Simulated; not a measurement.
# Preparing NbPO5 (P4/n) as a host crystal

Before any defect goes in: NbPO5 (P4/n) at rest, and how it screens a charge.

Program: an electronic-structure code. Level of theory: plane-wave PAW DFPT, PBEsol; dielectric tensors, Born charges and zone-centre modes of the host, in the first sound run; inputs show where later runs differ. Results are calculated unless marked as measured.

## Step 1: Set-up

Symmetry: P4/nmm, No. 129, tetragonal system. The conventional cell has a = 6.448 Å, b = 6.448 Å, c = 4.072 Å, α = 90.00°, β = 90.00°, γ = 90.00°. Nb has 5 O at 1.77 to 1.98 Å nearest. Nearest to P lie 4 O at 1.54 Å. O has 1 Nb at 1.77 Å nearest. Nearest to O lie 1 P at 1.54 Å and 1 Nb at 1.98 Å. Farther neighbours and most contacts between anions are not listed. That group holds within 0.01 Å; judged at 0.001 Å it is P4/n (No. 85).

## Step 2: Dielectric tensors of the host

The response to a uniform electric field gives the electronic dielectric tensor.

The input, eps/input.yaml:

```yaml
crystal:
  lattice:
    - [6.4484897005, 0.0, 0.0]
    - [0.0, 6.4484897005, 0.0]
    - [0.0, 0.0, 4.0720902235]
  atoms:
    - { symbol: Nb, position: [0.5, 0.0, 0.221429405] }
    - { symbol: Nb, position: [0.0, 0.5, 0.778570595] }
    - { symbol: P, position: [0.5, 0.5, 0.5] }
    - { symbol: P, position: [0.0, 0.0, 0.5] }
    - { symbol: O, position: [0.5, 0.0, 0.7870080885] }
    - { symbol: O, position: [0.0, 0.5, 0.2129919115] }
    - { symbol: O, position: [0.0002760645, 0.8049154129, 0.716345768] }
    - { symbol: O, position: [0.9997239355, 0.1950845871, 0.716345768] }
    - { symbol: O, position: [0.6950845871, 0.5002760645, 0.716345768] }
    - { symbol: O, position: [0.3049154129, 0.4997239355, 0.716345768] }
    - { symbol: O, position: [0.4997239355, 0.6950845871, 0.283654232] }
    - { symbol: O, position: [0.5002760645, 0.3049154129, 0.283654232] }
    - { symbol: O, position: [0.8049154129, 0.9997239355, 0.283654232] }
    - { symbol: O, position: [0.1950845871, 0.0002760645, 0.283654232] }
basis:
  ecutwfc: 420
hamiltonian:
  xc: pbesol
kpoints:
  mp_grid: { grid: [4, 4, 6] }
scf:
  occupations: { method: fixed }
  max_iter: 100
phonons:
  method: dfpt
  dielectric: true
  rigid_motions: translations
```

Command:

```
dft run input.yaml --threads 8 --pin off --max-ram 22609MiB --backend cpu --events-out ev --progress --plain --runs-dir out
```

Numbers of over 12 decimals in the logs are rounded to 6 here.

The log of the run:

```text
[... repeated set-up lines and file paths are left out, and long positions are rounded to six places ...]
Engine: dft, aarch64-unknown-linux-gnu
Pseudopotentials: kind: paw
Pseudopotential: Nb, paw, valence charge 13, recommended cutoff 420 eV (normal), Nb.paw
Pseudopotential: P, paw, valence charge 5, recommended cutoff 420 eV (normal), P.paw
Pseudopotential: O, paw, valence charge 6, recommended cutoff 420 eV (normal), O.paw
Functional definition: PBEsol
  exchange = pbesol_x
  correlation = pbesol_c
Crystal: 14 atoms, lattice volume = 169.330 Å³
Basis set: ecut = 420 eV, 3345 PW (Γ), exchange–correlation on 96×96×60 points (8 copies of the dense FFT grid, shifted against one another)
Bands: 62, of which v1, the nominal top of the filled ones, is band 48 counted from 1 (47 counted from 0)
Symmetry: 8 space group operations
k-points: 52 of 96 (irreducible under 1 space group operation, time reversal used)
Non-local potential: Nb, projectors of the file, l = 0: 3, l = 1: 2, l = 2: 2, l = 3: 1
Non-local potential: P, projectors of the file, l = 0: 2, l = 1: 2, l = 2: 2
Non-local potential: O, projectors of the file, l = 0: 2, l = 1: 2, l = 2: 1
PAW form: soft (Blöchl's): semilocal exchange-correlation on the pseudo side does not see the compensation charge
PAW frozen core: Nb, regenerated for the run's functional, and the local potential with it (the file was generated under x = pbe(κ = 0.804, μ = 0.219515), c = pbe(β = 0.066725))
PAW frozen core: P, regenerated for the run's functional, and the local potential with it (the file was generated under x = pbe(κ = 0.804, μ = 0.219515), c = pbe(β = 0.066725))
PAW frozen core: O, regenerated for the run's functional, and the local potential with it (the file was generated under x = pbe(κ = 0.804, μ = 0.219515), c = pbe(β = 0.066725))
PAW one-centre angular grid: Nb, 590 points (default); XC on 64 Gauss nodes
PAW one-centre angular grid: P, 110 points (default); XC on 64 Gauss nodes
PAW one-centre angular grid: O, 110 points (default); XC on 64 Gauss nodes
Initial density: superposition of atomic densities (neutral atoms: chi_scale 0, normalization atom), corrected by the library's trained network
Initial wavefunctions: pseudopotential atomic-orbital guess
Functional: x = pbesol(κ = 0.804, μ = 0.123457), c = pbesol(β = 0.046)
SCF iter   1: F=—  HF=-16089.424343 eV  |F-HF|=—  |Δ(HF+E_count)|=         —  Δρ=1.54e-2  dr2=3.33e-1  ethr=1.77e-3  ⟨swp⟩=5.0  Hψ=12810  notcnv=0  defer=570
preconditioner: auto → Resta (q_TF=auto, 2.482 Å⁻¹)  ε∞=4.6  [insulator: Δε(μ)=3.088 eV  Ē_g=13.500 eV  n_scr=38 (ndim 8)  ℏωp=25.5 eV  f_vac=0.076  ε∞_Penn≈4.6]
SCF iter   2: F=—  HF=-16089.356486 eV  |F-HF|=—  |Δ(HF+E_count)|=   6.79e-2  Δρ=5.07e-3  dr2=4.51e-2  ethr=3.47e-4  ⟨swp⟩=2.2  Hψ=5442  notcnv=0  defer=609
SCF iter   3: F=—  HF=-16089.348954 eV  |F-HF|=—  |Δ(HF+E_count)|=   7.53e-3  Δρ=1.58e-3  dr2=3.32e-3  ethr=4.70e-5  ⟨swp⟩=2.9  Hψ=4689  notcnv=0  defer=622
SCF iter   4: F=—  HF=-16089.348876 eV  |F-HF|=—  |Δ(HF+E_count)|=   7.77e-5  Δρ=7.42e-4  dr2=7.82e-4  ethr=3.46e-6  ⟨swp⟩=2.1  Hψ=4862  notcnv=0  defer=623
SCF iter   5: F=—  HF=-16089.348928 eV  |F-HF|=—  |Δ(HF+E_count)|=   5.19e-5  Δρ=2.29e-4  dr2=7.84e-5  ethr=8.15e-7  ⟨swp⟩=2.6  Hψ=5009  notcnv=0  defer=605
SCF iter   6: F=—  HF=-16089.348966 eV  |F-HF|=—  |Δ(HF+E_count)|=   3.75e-5  Δρ=4.67e-5  dr2=4.40e-6  ethr=8.16e-8  ⟨swp⟩=2.0  Hψ=4399  notcnv=0  defer=559
SCF iter   7: F=—  HF=-16089.348969 eV  |F-HF|=—  |Δ(HF+E_count)|=   3.13e-6  Δρ=1.77e-5  dr2=5.52e-7  ethr=4.58e-9  ⟨swp⟩=2.1  Hψ=4917  notcnv=0  defer=532
SCF iter   8: F=—  HF=-16089.348969 eV  |F-HF|=—  |Δ(HF+E_count)|=   1.81e-7  Δρ=2.74e-6  dr2=1.45e-8  ethr=5.75e-10  ⟨swp⟩=2.0  Hψ=4453  notcnv=0  defer=526
SCF iter   9: F=—  HF=-16089.348969 eV  |F-HF|=—  |Δ(HF+E_count)|=   2.62e-8  Δρ=5.55e-7  dr2=6.66e-10  ethr=1.51e-11  ⟨swp⟩=2.0  Hψ=5217  notcnv=0  defer=523
SCF iter  10: F=-16089.348969 eV  HF=-16089.348969 eV  |F-HF|=3.09e-11  |Δ(HF+E_count)|=  9.84e-10  Δρ=1.23e-7  dr2=3.31e-11  ethr=1.00e-12  ⟨swp⟩=19.9  Hψ=24478  notcnv=0
SCF 1 converged in 10 iterations: F = -16089.348969 eV  dr2 = 3.31e-11
  greatest PAW one-centre occupation: 0.998 electrons in one spin orbital (limit 2), on the Nb atom at site 1 (counted from 0), in its partial waves of l = 0
DFPT response loops at Γ: preconditioner auto → Resta (q_TF=auto, 2.482 Å⁻¹)  ε∞=4.3 (no band partly filled); β = 1.00, the filter's whole step (`scf.mixing.beta` (0.50) is not read by the response loops at its default; [...]
── the response to a field inside a basis, on 4×4×6 k-points: an SCF that follows is theirs, and a resumed run solves both again ──
Bands: 49, of which v1, the nominal top of the filled ones, is band 48 counted from 1 (47 counted from 0)
k-points: 12 of 96
Initial density: handed on by an earlier stage of this run
Initial wavefunctions: pseudopotential atomic-orbital guess (no wavefunctions were taken with the density)
Eigensolver: Dense (12 Hₖ)
SCF iter   1: F=—  HF=-16088.951410 eV  |F-HF|=—  |Δ(HF+E_count)|=         —  Δρ=6.17e-4  dr2=1.60e-4  ethr=1.00e-1
SCF iter   2: F=—  HF=-16088.951484 eV  |F-HF|=—  |Δ(HF+E_count)|=   7.37e-5  Δρ=3.12e-4  dr2=5.47e-5  ethr=1.67e-7
SCF iter   3: F=—  HF=-16088.951519 eV  |F-HF|=—  |Δ(HF+E_count)|=   3.51e-5  Δρ=1.07e-4  dr2=1.10e-5  ethr=5.70e-8
SCF iter   4: F=—  HF=-16088.951519 eV  |F-HF|=—  |Δ(HF+E_count)|=   2.23e-7  Δρ=2.54e-5  dr2=1.12e-6  ethr=1.14e-8
SCF iter   5: F=—  HF=-16088.951519 eV  |F-HF|=—  |Δ(HF+E_count)|=   3.91e-7  Δρ=1.84e-5  dr2=5.93e-7  ethr=1.17e-9
SCF iter   6: F=-16088.951519 eV  HF=-16088.951519 eV  |F-HF|=4.22e-8  |Δ(HF+E_count)|=   9.32e-8  Δρ=3.46e-6  dr2=2.67e-8  ethr=6.18e-10
SCF 1 converged in 6 iterations: F = -16088.951519 eV  dr2 = 2.67e-8
DFPT response loops at Γ: preconditioner auto → Resta (q_TF=auto, 2.482 Å⁻¹)  ε∞=4.2 (no band partly filled); β = 1.00, the filter's whole step (`scf.mixing.beta` (0.50) is not read by the response loops at its default; [...]
SCF converged after 10 iterations
Free energy (F): -16089.348969 eV
Harris-Foulkes:  -16089.348969 eV  (|F-HF|=3.09e-11)
Internal energy: -16089.348969 eV  (E = F + TS)
E sigma→0 (E₀):  -16089.348969 eV
Fermi energy:    5.599402 eV
--- Per-component energies (eV) ---
  E_band       = -607.000232
  E_kinetic    = 2703.632578
  E_local      = -6444.211481  (includes V_loc(G=0)·N_el)
  E_nonlocal   = 777.709639
  E_hartree    = 2214.336869
  E_xc         = -1200.346200
  E_vxc        = -1481.917521  (∫ρ·V_xc dr)
  E_paw        = -8668.045883  (= ΣΔE_a)
  E_vpaw       = -590.911991  (= ΣTr[D̂ρ^β])
  E_aug_tail   = 0.024729  (compensation charges beyond the density's cutoff)
  E_ewald      = -5473.271708
  E_core_change = 0.822489  (= ΣΔE_core)
  E_smearing   = -0.000000  (= −TS)
  E_closure    = -0.000000  (closes the sum)
  Σ components = -16089.348969   (vs F -16089.348969, Δ=0.00e0)
--- Band table (eV; the first three rows and the last of 52) ---
  k-point 0: bands = ["-48.9435", "-48.9434", "-25.2201", "-25.2192", [... 54 left out ...] "12.4280", "14.8883", "15.3160", "15.3160"]
  k-point 1: bands = ["-48.9432", "-48.9431", "-25.2445", "-25.2436", [... 54 left out ...] "13.1621", "15.1967", "15.4387", "15.4387"]
  [... further k-points left out ...]
--- Phonons (Γ-DFPT): 9 representative perturbations + reference, on 52 of 96 k-points (Σ response iterations 35) ---
  k mesh reduced under 1 symmetry operation, with k and −k counted as one. Each operation leaves every solved perturbation unchanged. A smaller set is not considered because the run solves the response to a homogeneous field
  ASR residual: 5.214e-5 → 0.000e0 eV/Å²; symmetrization residual: 7.871e-6 eV/Å²
  ASR residual per site (eV/Å²): 5.21e-5 5.21e-5 6.98e-6 6.98e-6 2.52e-5 2.52e-5 4.37e-5 4.37e-5 4.37e-5 4.37e-5 4.37e-5 4.37e-5 4.37e-5 4.37e-5
  Γ frequencies (cm⁻¹): 0.00 0.00 0.00 29.83 104.60 104.60 152.74 166.50 194.53 194.53 220.04 220.04 245.36 270.88 274.99 274.99 278.03 278.03 331.81 331.81 350.69 363.90 363.90 427.04 436.32 443.88 561.50 561.50 579.36 579.36 581.27 593.86 731.89 732.07 [...]
  ε∞ (high-frequency dielectric tensor):
        4.216842     0.000000     0.000000
        0.000000     4.216842     0.000000
        0.000000     0.000000     4.065930
  ε⁰ (static dielectric tensor: ions relaxed, cell fixed):
       14.202982    -0.000000    -0.000000
       -0.000000    14.202982     0.000000
       -0.000000     0.000000     7.814790
  ε⁰ − ε∞ (ionic part):
        9.986140    -0.000000    -0.000000
       -0.000000     9.986140     0.000000
       -0.000000     0.000000     3.748859
  softest optical mode at Γ: 29.83 cm⁻¹; the repairs (sum rule, projections) moved no ω² at Γ by more than (2.57 cm⁻¹)²
  Born effective charges Z* (e; rows j = field, columns β = displacement):
    site 0:
         6.40455   -0.00377    0.00000
         0.00377    6.40455    0.00000
         0.00000   -0.00000    6.34870
    site 1:
         6.40455   -0.00377    0.00000
         0.00377    6.40455    0.00000
         0.00000   -0.00000    6.34870
    site 2:
         5.75276    0.00480   -0.00000
        -0.00480    5.75276    0.00000
         0.00000   -0.00000    3.50138
    site 3:
         5.75276    0.00480    0.00000
        -0.00480    5.75276    0.00000
         0.00000   -0.00000    3.50138
    site 4:
        -0.86913    0.00063    0.00000
        -0.00063   -0.86913    0.00000
         0.00000   -0.00000   -4.72119
    site 5:
        -0.86913    0.00063    0.00000
        -0.00063   -0.86913    0.00000
         0.00000   -0.00000   -4.72119
    site 6:
        -1.28677   -0.00107   -0.00006
        -0.00024   -4.35732    1.15387
        -0.00021    0.69554   -1.28222
    site 7:
        -1.28677   -0.00107    0.00006
        -0.00024   -4.35732   -1.15387
         0.00021   -0.69554   -1.28222
    site 8:
        -4.35732    0.00024   -1.15387
         0.00107   -1.28677   -0.00006
        -0.69554   -0.00021   -1.28222
    site 9:
        -4.35732    0.00024    1.15387
         0.00107   -1.28677    0.00006
         0.69554    0.00021   -1.28222
    site 10:
        -1.28677   -0.00107   -0.00006
[...]
site 11:
[...]
site 12:
[...]
site 13:
[...]
Z* charge neutrality: 4.441e-2 e pre-enforcement
  solved inside a basis spanned on kpoints, on 4×4×6 k-points, its susceptibility summed on 6×6×8: ε∞ is read to err by 2.2e-2, Z* by 4.8e-2 e (field_mesh: kpoints solves on kpoints); Z* is corrected for what the basis lacks
  optical modes at Γ without the LO–TO term, one row a degenerate level:
      ω (cm⁻¹)  modes    IR ((D/Å)²/amu)
[...]
optical modes at Γ + LO–TO along q̂ = [1.0000, 0.0000, 0.0000]:
      ω (cm⁻¹)  modes    IR ((D/Å)²/amu)
[...]
optical modes at Γ + LO–TO along q̂ = [0.0000, 1.0000, 0.0000]:
      ω (cm⁻¹)  modes    IR ((D/Å)²/amu)
[...]
optical modes at Γ + LO–TO along q̂ = [0.0000, 0.0000, 1.0000]:
      ω (cm⁻¹)  modes    IR ((D/Å)²/amu)
[...]
561.50      2             1.5404
        579.36      2             0.0000
        581.27      1             0.0000
        609.35      1             2.1843
        732.07      1             0.0000
        887.00      1            70.6246
        959.93      1             0.0000
        986.32      2           275.2551
        988.71      2             0.0000
       1055.88      1             0.0000
       1080.34      1             0.0000
       1200.90      1            52.7455
```

Run time: 2.6 min. Hardware: 8 threads of Arm Neoverse V2, shared host; peak memory 2.6 GiB.

Reading the cycles: dr2 is the Hartree energy of the density residual (eV), the measure of convergence; HF is the Harris–Foulkes estimate of the energy, which meets the free energy F at convergence.

Electronic dielectric tensor:

```
4.22 0.00 0.00
0.00 4.22 0.00
0.00 0.00 4.07
```

Static dielectric tensor:

```
14.20  0.00  0.00
 0.00 14.20  0.00
 0.00  0.00  7.81
```

The principal values of the electronic dielectric tensor are 4.07, 4.22 and 4.22. The principal values of the static dielectric tensor are 7.81, 14.20 and 14.20.

## Step 3: Primitive cell on a dense mesh

A dense mesh gives the host's converged energy, against which the supercell's sampling is tested.

This step: plane-wave PAW DFT, PBEsol; single point of the host's primitive cell on a dense mesh.

dense/input.yaml, as its differences from eps/input.yaml of step 2:

```diff
@@ -22,2 +22,3 @@
   ecutwfc: 420
+  xc_grid: 2
 hamiltonian:
@@ -25,9 +26,5 @@
 kpoints:
-  mp_grid: { grid: [4, 4, 6] }
+  mp_grid: { grid: [5, 5, 7] }
 scf:
-  occupations: { method: fixed }
-  max_iter: 100
-phonons:
-  method: dfpt
-  dielectric: true
-  rigid_motions: translations
+  occupations: { method: fermi_dirac, width: 0.01 }
+  max_iter: 80
```

The log of the run:

```text
[...]
Crystal: 14 atoms, lattice volume = 169.330 Å³
Basis set: ecut = 420 eV, 3345 PW (Γ), exchange–correlation on 90×90×60 points (8 copies of the dense FFT grid, shifted against one another)
Bands: 62, of which v1, the nominal top of the filled ones, is band 48 counted from 1 (47 counted from 0)
Symmetry: 8 space group operations
[...]
k-points: 28 of 175
[...]
SCF iter   1: F=—  HF=-16089.424497 eV  |F-HF|=—  |Δ(HF+E_count)|=         —  Δρ=1.54e-2  dr2=3.32e-1  ethr=1.77e-3  ⟨swp⟩=7.2  Hψ=8286  notcnv=0  defer=55
[...]
SCF iter   3: F=—  HF=-16089.349189 eV  |F-HF|=—  |Δ(HF+E_count)|=   7.41e-3  Δρ=1.59e-3  dr2=3.37e-3  ethr=4.64e-5  ⟨swp⟩=3.0  Hψ=2755  notcnv=0  defer=75
automatic band count: iteration 3 solves 57 bands in place of 62: the levels show a gap, and the empty bands left out lie too high to hold charge; the band table lists the bands solved (type scf.n_extra_bands for more)
SCF iter   4: F=—  HF=-16089.349094 eV  |F-HF|=—  |Δ(HF+E_count)|=   9.43e-5  Δρ=7.45e-4  dr2=7.85e-4  ethr=3.51e-6  ⟨swp⟩=2.5  Hψ=2734  notcnv=0  defer=75
[...]
SCF iter   8: F=-16089.349146 eV  HF=-16089.349146 eV  |F-HF|=2.31e-8  |Δ(HF+E_count)|=   2.10e-7  Δρ=2.92e-6  dr2=1.55e-8  ethr=1.76e-10  ⟨swp⟩=3.0  Hψ=3360  notcnv=0
SCF 1 converged in 8 iterations: F = -16089.349146 eV  dr2 = 1.55e-8
[...]
SCF converged after 8 iterations
Free energy (F): -16089.349146 eV
[...]
Internal energy: -16089.349146 eV  (E = F + TS)
E sigma→0 (E₀):  -16089.349146 eV
Fermi energy:    7.246675 eV
[...]
```

Elapsed: 2.6 s, on 8 threads; peak memory 0.85 GiB.

(Part 1 of 3 ends here.)

[Logs are printed without paths, hosts, clocks, repeated set-up lines and the standing remarks that a program may print on its own settings, such as how far it seeks lower states.]

[Hosts, paths, dates, database ids (printed as entryN), source tags and the programs' standing remarks are cut or masked in the printed files.]

[Runs of the host that timed out are not shown.]

[For some hosts the program warned that the k-mesh of the response run may be too coarse for force constants and the static dielectric constant; such warnings are not always shown.]
